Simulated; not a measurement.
# Monolayer GaS in a field along the normal: induced dipole (PBEsol)

A gate puts a field across monolayer GaS. How large is the induced dipole, and what happens to the gap?

All values are computed: unnamed code, PBEsol, plane waves, no spin–orbit coupling; sawtooth field with a dipole correction, atoms held at their zero-field places, cell area 11.13 Å². The field is the one in the vacuum. Energy changes count from the zero-field run.

| field (V/Å) | dipole (e·Å) | energy change (meV) | gap on the path (eV) |
| --- | --- | --- | --- |
| 0.05 | 0.019 | -0.5 | 2.40 |
| 0.1 | 0.039 | -1.9 | 2.40 |
| 0.2 | 0.077 | -7.7 | 2.40 |
| 0.3 | ? | ? | ? |
| 0.4 | 0.154 | -30.9 | 2.39 |

**Fit.** A least-squares line through the shown values, as rounded, is dipole = 0.000 + 0.385 × field (V/Å); it misses them by 0.000 e·Å at most. The fit misses the rows by 0.000 e·Å on average, and their plain mean by 0.043 e·Å, so the fit does better. The slope is the electronic polarisability of the cell, α = 0.385 e·Å²/V. It also sets the energy, −αF²/2 for a sheet without a dipole of its own: -30.8 meV at 0.4 V/Å. From the weakest to the strongest field the gap on the path changes by -0.01 eV.

**The withheld row.** The prediction is 0.000 + 0.385 × (0.3) = 0.115 e·Å. The run gave dipole 0.116 e·Å, energy change -17.4 meV, gap on the path 2.40 eV. The miss in dipole is +0.001 e·Å, two units of the last digit or less. The mean of the shown rows would have missed by +0.044 e·Å.

Ions don't move, so the lattice part of the screening is missing; semilocal functionals overestimate polarisabilities somewhat.

Wall times in the study that this comes from, which may hold more runs than are used here (GaS, 4 atoms, cutoff 420 eV), all on 4 threads of Arm Neoverse V1, shared host:

| run | level | k-mesh | runs | wall time |
| --- | --- | --- | --- | --- |
| relaxation of atoms | PBEsol+D3(BJ) | 6×6×1 | 1 | 2.8 s |
| SCF, states at listed k-points and DOS | PBEsol | 12×12×1 | 1 | 10 s |
| SCF and bands | PBEsol | 12×12×1 | 5 | 10 to 11 s each |
